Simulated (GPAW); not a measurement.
Consider Ca3GeO (Pm-3m).

```xyz
5
Lattice="4.7280 0.0000 0.0000 0.0000 4.7280 0.0000 0.0000 0.0000 4.7280" Properties=species:S:1:pos:R:3 pbc="T T T"
Ge    0.0000    0.0000    0.0000
Ca    2.3640    0.0000    2.3640
Ca    0.0000    2.3640    2.3640
Ca    2.3640    2.3640    0.0000
O     2.3640    2.3640    2.3640
```

Absorber: atom 5, with 6 Ca at 2.36 Å (octahedral, site symmetry m-3m). Method: GPAW, LDA, excited-electron core hole (neutral cell), 10-atom cell with 6.7 Å between holes, 7×7×7 k points, dipole transitions, Gaussian full width 0.9 eV up to 4 eV, rising linearly to 3.5 eV at 25 eV.

Q: Where do the maxima of the O K edge fall?

Main maxima up to 24 eV above the zero (height): 0.8 eV (1.95), 4.0 eV (2.90), 6.9 eV (1.19), 14.0 eV (1.01) and 21.3 eV (1.09). A K edge sees empty p states on the absorber. The total-energy difference is 535.37 eV. One term is added: -8.83 eV, since the hole is spin-paired here and a spin-polarised one costs that much less in the free atom (computed apart). The photon energy is then 526.54 eV. The functional leaves an error in such absolute values: in the free atom LDA prices this hole 4.1 eV below PBE (computed apart), and PBE is itself good to a few eV.

The O K spectrum (energy from the lowest empty level; intensity scaled to a mean of 1 over the first 20 eV):

```csv
E (eV),intensity
-2.00,0.00
-1.25,0.00
-0.50,0.09
0.25,1.20
1.00,1.91
1.75,1.39
2.50,0.84
3.25,1.55
4.00,2.90
4.75,2.11
5.50,0.96
6.25,0.80
7.00,1.18
7.75,0.62
8.50,0.28
9.25,0.33
10.00,0.46
10.75,0.56
11.50,0.65
12.25,0.75
13.00,0.89
13.75,1.01
14.50,0.99
15.25,0.88
16.00,0.78
16.75,0.72
17.50,0.71
18.25,0.73
19.00,0.81
19.75,0.93
20.50,1.05
21.25,1.09
22.00,1.07
22.75,1.04
23.50,1.01
24.25,0.96
25.00,0.90
25.75,0.86
26.50,0.85
27.25,0.84
```

The unit cell's mesh shows no gap over 0.35 eV. That is right for a metallic compound; for a small-gap or correlated insulator it would be the fault of the functional or of the assumed magnetic order, and the hole would be screened too well. Lifetime broadening is put in by hand, and intensities beyond about 20 eV depend on it and on the partial waves. The structure is a published determination, not relaxed.

Wall times of the underlying runs (GPAW, LDA, Ca3GeO, k-mesh 5×5×5, cutoff 500 eV), all on 4 MPI ranks of Arm Neoverse V2, shared host:

| run | atoms | spectrum's k-mesh | empty bands | core hole | wall time |
| --- | --- | --- | --- | --- | --- |
| SCF | 5 | – | – | – | 6.1 s |
| core-level spectrum | 10 | 7×7×7 | 128 | XCH | 3.1 min |

[Banner, clock and machine lines of the logs are left out without a mark of their own.]

[Logs are printed without paths, hosts, clocks, repeated set-up lines and the standing remarks that a program may print on its own settings, such as how far it seeks lower states.]

[Hosts, paths, dates, database ids (printed as entryN), source tags and the programs' standing remarks are cut or masked in the printed files.]

[Lists of maxima count a maximum above −3 eV only where it reaches 4 % of the highest in the window and stands out from its surroundings by 2 % of it (1.5 % where it reaches 55 %); shoulders and weaker maxima are passed over, and of the rest the first, up to two pre-edge ones and the few strongest are named.]
